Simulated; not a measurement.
# Polarisability and absorbance of two-dimensional Ti2CF2 (model structure), part 2 of 2

Wanted: the polarisability per area and the absorbance of a Ti2CF2 (model structure) sheet. The cell was made here by substitution or stacking, whether or not such a phase is known.

DFT, PBE, plane-wave PAW, default files, scalar-relativistic, independent-particle optical response without local fields.

So far: Starting point; Relaxation.

**3. Ground state and bands**

First the ground state: is it a metal or has it a gap?

This step: DFT, PBE, plane-wave PAW, default files, scalar-relativistic, ground state.

The cell differs from the one that the last finished run ended in (c 33.401 → 19.780 Å).

Input file input.yaml:

```yaml
crystal:
  lattice:
    - [3.0534981321, 0.0, 0.0]
    - [-1.526749066, 2.6444069528, 0.0]
    - [0.0, 0.0, 19.78]
  atoms:
    - { symbol: Ti, position: [0.0, 0.0, 0.5575391489] }
    - { symbol: Ti, position: [0.6666666667, 0.3333333333, 0.4424608511] }
    - { symbol: F, position: [0.0, 0.0, 0.3791148915] }
    - { symbol: F, position: [0.6666666667, 0.3333333333, 0.6208851085] }
    - { symbol: C, position: [0.3333333333, 0.6666666667, 0.5] }
kpoints:
  mp_grid: { grid: [10, 10, 1] }
  band_path:
    path:
      - [0.0, 0.0, 0.0]
      - [0.5, 0.0, 0.0]
      - [0.33333333, 0.33333333, 0.0]
      - [0.0, 0.0, 0.0]
    npoints: 20
scf:
  occupations: { method: fermi_dirac, width: 0.05 }
  n_extra_bands: 9
hamiltonian:
  xc: pbe
  pseudopotentials: { kind: paw }
output:
  forces: true
  stress: true
  populations: true
  write_bands: true
```

The run is started by

```console
dft run input.yaml --threads 4 --pin off --max-ram 8192MiB --backend cpu --events-out ev --progress --plain --runs-dir out
```

Numbers of over 12 decimals in the logs are rounded to 6 here.

Output:

```text
[...]
Crystal: 5 atoms, lattice volume = 159.717 Å³
Basis set: ecut = 420 eV, 3127 PW (Γ), exchange–correlation on 48×48×270 points (8 copies of the dense FFT grid, shifted against one another)
Bands: 30, of which v1, the nominal top of the filled ones, is band 21 counted from 1 (20 counted from 0)
Symmetry: 12 space group operations
[...]
k-points: 14 of 100
[...]
SCF iter   1: F=—  HF=-6872.486386 eV  |F-HF|=—  |Δ(HF+E_count)|=         —  Δρ=2.49e-3  dr2=1.36e-2  ethr=1.77e-3  ⟨swp⟩=7.6  Hψ=2137  notcnv=0  defer=2
[...]
SCF iter   7: F=-6872.485472 eV  HF=-6872.485472 eV  |F-HF|=6.40e-8  |Δ(HF+E_count)|=   1.96e-7  Δρ=3.76e-6  dr2=2.08e-8  ethr=2.38e-10  ⟨swp⟩=11.7  Hψ=2028  notcnv=0
SCF 1 converged in 7 iterations: F = -6872.485472 eV  dr2 = 2.08e-8
[...]
NSCF: frozen V_eff on 61 k-points
SCF converged after 7 iterations
Free energy (F): -6872.485472 eV
[...]
Internal energy: -6872.471709 eV  (E = F + TS)
E sigma→0 (E₀):  -6872.478591 eV
Entropy (-TS):   -0.013762 eV (-2.752 meV/atom)
Fermi energy:    0.927717 eV
[...]
--- Forces (eV/Å), atoms counted from 1 ---
  atom   1  Ti    -0.00000000    -0.00000000    -0.06332907
  atom   2  Ti     0.00000000     0.00000000     0.06332907
  atom   3  F      0.00000000    -0.00000000    -0.02146083
  atom   4  F     -0.00000000     0.00000000     0.02146083
  atom   5  C      0.00000000    -0.00000000     0.00000000
  max |Σ_I F_I| component: 1.85e-17 eV/Å
--- Stress (GPa, compression-positive) ---
        0.024568       0.000000      -0.000000
        0.000000       0.024568      -0.000000
       -0.000000      -0.000000      -0.041944
  P = ⅓ Tr σ = 0.0024 GPa (0.024 kbar)
--- Band table (eV; the first three rows and the last of 14) ---
  k-point 0: bands = [... 17 lower, -2.8351, -1.6703, -1.6703, 0.9228, 0.9228, 1.2078, 2.5422, 2.5422, ... 5 higher]
  k-point 1: bands = [... 17 lower, -2.7705, -2.0132, -1.7433, 0.7409, 1.0955, 1.3200, 2.4630, 2.5663, ... 5 higher]
  k-point 2: bands = [... 17 lower, -2.7079, -2.6505, -1.8766, 0.2574, 1.5381, 1.6610, 2.4742, 2.5652, ... 5 higher]
  k-point 13: bands = [... 17 lower, -3.5154, -3.2459, -2.4621, 1.2623, 1.6133, 2.3611, 2.8428, 2.9400, ... 5 higher]
--- Löwdin populations: 5 sites ---
  site symbol       q [e]
     0     Ti     11.0201
     1     Ti     11.0201
     2      F      7.4855
     3      F      7.4855
     4      C      4.8535
  spilling = 0.003219 (of n_electrons = 42.000000)
```

Wall time 2 s (4 threads of AMD EPYC 7R13 (Zen 3), shared host); peak memory 0.59 GiB; 7.1 s of CPU time.

Reading the cycles: dr2 is the Hartree energy of the density residual (eV), the measure of convergence; HF is the Harris–Foulkes estimate of the energy, which meets the free energy F at convergence.

This run has no spin polarisation, although Ti can carry a moment.

Read-outs, printed or worked out from the files:

| Quantity | Value |
| --- | --- |
| free energy | -6872.4855 eV |
| Fermi energy | 0.9277 eV |
| electrons | 42 |
| symmetry operations | 12 |
| gap on the path | 0 eV |

There are states at the Fermi level within the smearing, so the occupations stay smeared and the carriers get a Drude term. The cell is left with forces up to 0.06 eV/Å after its relaxation.

The electronic bands at the labelled points (eV, zero at the Fermi level; # counts the bands kept):

```
  point     #8     #9    #10    #11    #12   #13   #14   #15
      Γ  -3.76  -2.60  -2.60  -0.01  -0.01  0.28  1.61  1.61
halfway  -3.91  -3.56  -2.85  -0.94   0.89  0.96  1.61  1.70
      M  -4.65  -3.37  -2.91  -1.70   1.61  1.92  2.20  2.31
halfway  -4.58  -3.69  -3.38  -0.69   1.35  1.60  1.98  2.22
      K  -4.34  -4.34  -3.38   0.45   1.02  1.02  2.01  2.01
halfway  -4.00  -3.56  -3.28  -0.23  -0.06  1.50  1.81  1.89
      Γ  -3.76  -2.60  -2.60  -0.01  -0.01  0.28  1.61  1.61
```

**4. Spectrum**

With the density converged, the vertical transitions are summed over the zone.

This step: DFT, PBE, plane-wave PAW, default files, scalar-relativistic, independent-particle optical response without local fields.

input.yaml, the sections that differ from step 3:

```yaml
kpoints:
  mp_grid: { grid: [13, 13, 1] }
scf:
  occupations: { method: fermi_dirac, width: 0.05 }
output:
  optics:
    e_range: [0, 20]
    de: 0.05
    sigma: 0.1
    drude_damping: 0.05
    nscf_kmesh: { grid: [18, 18, 1] }
    bands: { spectra_wanted_up_to: 20 }
# crystal, hamiltonian: as in step 3
```

Output:

```text
[...]
Crystal: 5 atoms, lattice volume = 159.717 Å³
Basis set: ecut = 420 eV, 3127 PW (Γ)
Bands: 26, of which v1, the nominal top of the filled ones, is band 21 counted from 1 (20 counted from 0)
Symmetry: 12 space group operations
[...]
k-points: 21 of 169
[...]
SCF iter   1: F=—  HF=-6872.479190 eV  |F-HF|=—  |Δ(HF+E_count)|=         —  Δρ=2.56e-3  dr2=1.46e-2  ethr=1.77e-3  ⟨swp⟩=7.2  Hψ=2606  notcnv=0
[...]
SCF iter  10: F=-6872.477053 eV  HF=-6872.477053 eV  |F-HF|=1.73e-11  |Δ(HF+E_count)|=  3.64e-11  Δρ=3.88e-8  dr2=1.40e-12  ethr=1.00e-12  ⟨swp⟩=4.6  Hψ=1522  notcnv=0
SCF 1 converged in 10 iterations: F = -6872.477053 eV  dr2 = 1.40e-12
[...]
WARN: output.optics: on 13 of the rows wanted, those up to 20.000 eV, the energy-loss function is not bounded in the bands left out, and is left empty along some axis. In full: what the bands over the 84 summed would add to eps1, eps2 and the energy-loss function is held between a lower and an upper bound (6 Lanczos steps). eps1, eps2 and their loss function (loss_summed_bands) are given on every row as the summed ba [...]
SCF converged after 10 iterations
Free energy (F): -6872.477053 eV
[...]
Internal energy: -6872.460801 eV  (E = F + TS)
E sigma→0 (E₀):  -6872.468927 eV
Entropy (-TS):   -0.016252 eV (-3.250 meV/atom)
Fermi energy:    0.959674 eV
[...]
--- Band table (eV; the first three rows and the last of 21) ---
  k-point 0: bands = [... 17 lower, -2.8356, -1.6705, -1.6705, 0.9261, 0.9261, 1.2125, 2.5467, 2.5467, ... 1 higher]
  k-point 1: bands = [... 17 lower, -2.7939, -1.8836, -1.7160, 0.8215, 1.0303, 1.2744, 2.4897, 2.5576, ... 1 higher]
  k-point 2: bands = [... 17 lower, -2.7169, -2.3688, -1.8169, 0.5033, 1.3124, 1.4875, 2.4457, 2.5650, ... 1 higher]
  k-point 20: bands = [... 17 lower, -3.5012, -3.2892, -2.4587, 1.3029, 1.6938, 2.2696, 2.8676, 2.9493, ... 1 higher]
```

Elapsed: 32 s, on 4 threads; peak memory 1.4 GiB.

This step gave:

- strongest absorbance peak: 5.403 eV
- peak absorbance: 26.37 %
- bands summed: 84
- spectra valid up to: 27.90 eV
- program's estimate of the k-sum error in Im epsilon: 0.19 %
- electrons in the f-sum: 24.01

The absorbance of the free sheet, E ∥ x or y has structure finer than the step of the table below, so its rows give means over 0.5 eV, whole bins alone (the curve runs from 0.3 to 20 eV). Peaks (eV: height): 5.40: 26.4, 8.65: 23.7, 13.85: 8.38, 19.45: 8.21.

Table of absorbance of the free sheet, E ∥ x or y by photon energy; means over each step:

photon energy (eV), absorbance of the free sheet, E ∥ x or y (%) and a bar:
```
      1.0        1.4 
      1.5        1.2 
      2.0        2.6 ##
      2.5        2.7 ##
      3.0        3.0 ###
      3.5        1.9 #
      4.0        2.5 ##
      4.5        6.0 #######
      5.0       10.7 #############
      5.5       22.9 ##############################
      6.0        7.1 ########
      6.5        7.7 #########
      7.0        6.4 #######
      7.5        4.6 #####
      8.0        9.3 ###########
      8.5       18.2 ########################
      9.0       11.5 ##############
      9.5        5.0 #####
     10.0        4.0 ####
     10.5        5.0 #####
     11.0        5.4 ######
     11.5        7.4 #########
     12.0        7.4 #########
     12.5        7.1 ########
     13.0        7.1 ########
     13.5        7.1 ########
     14.0        7.2 ########
     14.5        6.8 ########
     15.0        5.7 ######
     15.5        5.5 ######
     16.0        5.4 ######
     16.5        6.3 #######
     17.0        7.0 ########
     17.5        6.5 #######
     18.0        6.7 ########
     18.5        7.1 ########
     19.0        7.2 ########
     19.5        7.3 ########
```

The Im polarisability per area, E ∥ x or y has structure finer than the step of the table below, so its rows give means over 0.5 eV, whole bins alone (the curve runs from 0.3 to 20 eV). Peaks (eV: height): 2.20: 2.52, 5.40: 10.8, 8.65: 5.78.

Im polarisability per area, E ∥ x or y against photon energy; means over each step:

photon energy (eV), Im polarisability per area, E ∥ x or y (Å) and a bar:
```
      1.0        2.4 #######
      1.5        1.2 ##
      2.0        2.1 ######
      2.5        1.8 ####
      3.0        1.7 ####
      3.5        0.9 #
      4.0        1.0 ##
      4.5        2.2 ######
      5.0        3.9 ############
      5.5        8.8 ##############################
      6.0        2.0 #####
      6.5        2.0 #####
      7.0        1.5 ####
      7.5        1.0 ##
      8.0        2.0 #####
      8.5        4.2 #############
      9.0        2.3 ######
      9.5        0.9 #
     10.0        0.6 
     10.5        0.8 #
     11.0        0.8 #
     11.5        1.1 ##
     12.0        1.0 ##
     12.5        1.0 #
     13.0        0.9 #
     13.5        0.9 #
     14.0        0.9 #
     14.5        0.8 #
     15.0        0.6 
     15.5        0.6 
     16.0        0.6 
     16.5        0.6 
     17.0        0.7 #
     17.5        0.6 
     18.0        0.6 
     18.5        0.7 
     19.0        0.6 
     19.5        0.6
```

Re polarisability per area, E ∥ x or y against photon energy:

```
photon energy (eV)  Re polarisability per area, E ∥ x or y (Å)
               0.5                                       -74.4
               1.0                                       -16.4
               1.5                                       -4.43
               2.0                                       -1.31
               2.5                                      -0.432
               3.0                                     -0.0536
               3.5                                       0.951
               4.0                                        2.34
               4.5                                        2.67
               5.0                                        5.58
               5.5                                       -1.82
               6.0                                       -2.19
               6.5                                       -1.05
               7.0                                      -0.731
               7.5                                      0.0436
               8.0                                        1.66
               8.5                                        1.12
               9.0                                       -2.47
               9.5                                       -1.59
              10.0                                      -0.723
              10.5                                      -0.489
              11.0                                      -0.148
              11.5                                      -0.156
              12.0                                      -0.328
              12.5                                      -0.487
              13.0                                      -0.478
              13.5                                      -0.396
              14.0                                      -0.542
              14.5                                      -0.380
              15.0                                      -0.465
              15.5                                      -0.350
              16.0                                      -0.287
              16.5                                      -0.228
              17.0                                      -0.230
              17.5                                      -0.245
              18.0                                      -0.218
              18.5                                      -0.269
              19.0                                      -0.204
              19.5                                      -0.415
              20.0                                      -0.175
```

**5. Summary of results**

| Item | Value |
| --- | --- |
| gap on the path | 0 eV |
| strongest absorbance peak | 5.40 eV |
| peak absorbance | 26.4 % |

**Reading.** At this level (PBE, independent particles) the Ti2CF2 sheet is metallic or nearly so and absorbs 3.2 % of green light at normal incidence. In the base run the highest peak of the absorbance, the carriers’ rise at the lowest energies apart, is 26.4 % of normally incident light, at 5.40 eV (E ∥ x, up to 20 eV). The carriers' damping of 0.05 eV is typed, not computed; it shapes the response at the lowest energies. The run has no spin polarisation; magnetic order or correlation, untested here, could change the spectrum. In the base run the cell is 19.8 Å high, and the in-plane polarisability is (ε − 1) times that height over 4π; a run in another cell uses its own height. The Fermi-Dirac width of 0.05 eV acts as an electron temperature of 580 K in the carriers' term.

[Logs are printed without paths, hosts, clocks, repeated set-up lines and the standing remarks that a program may print on its own settings, such as how far it seeks lower states.]

[Hosts, paths, dates, database ids (printed as entryN), source tags and the programs' standing remarks are cut or masked in the printed files.]
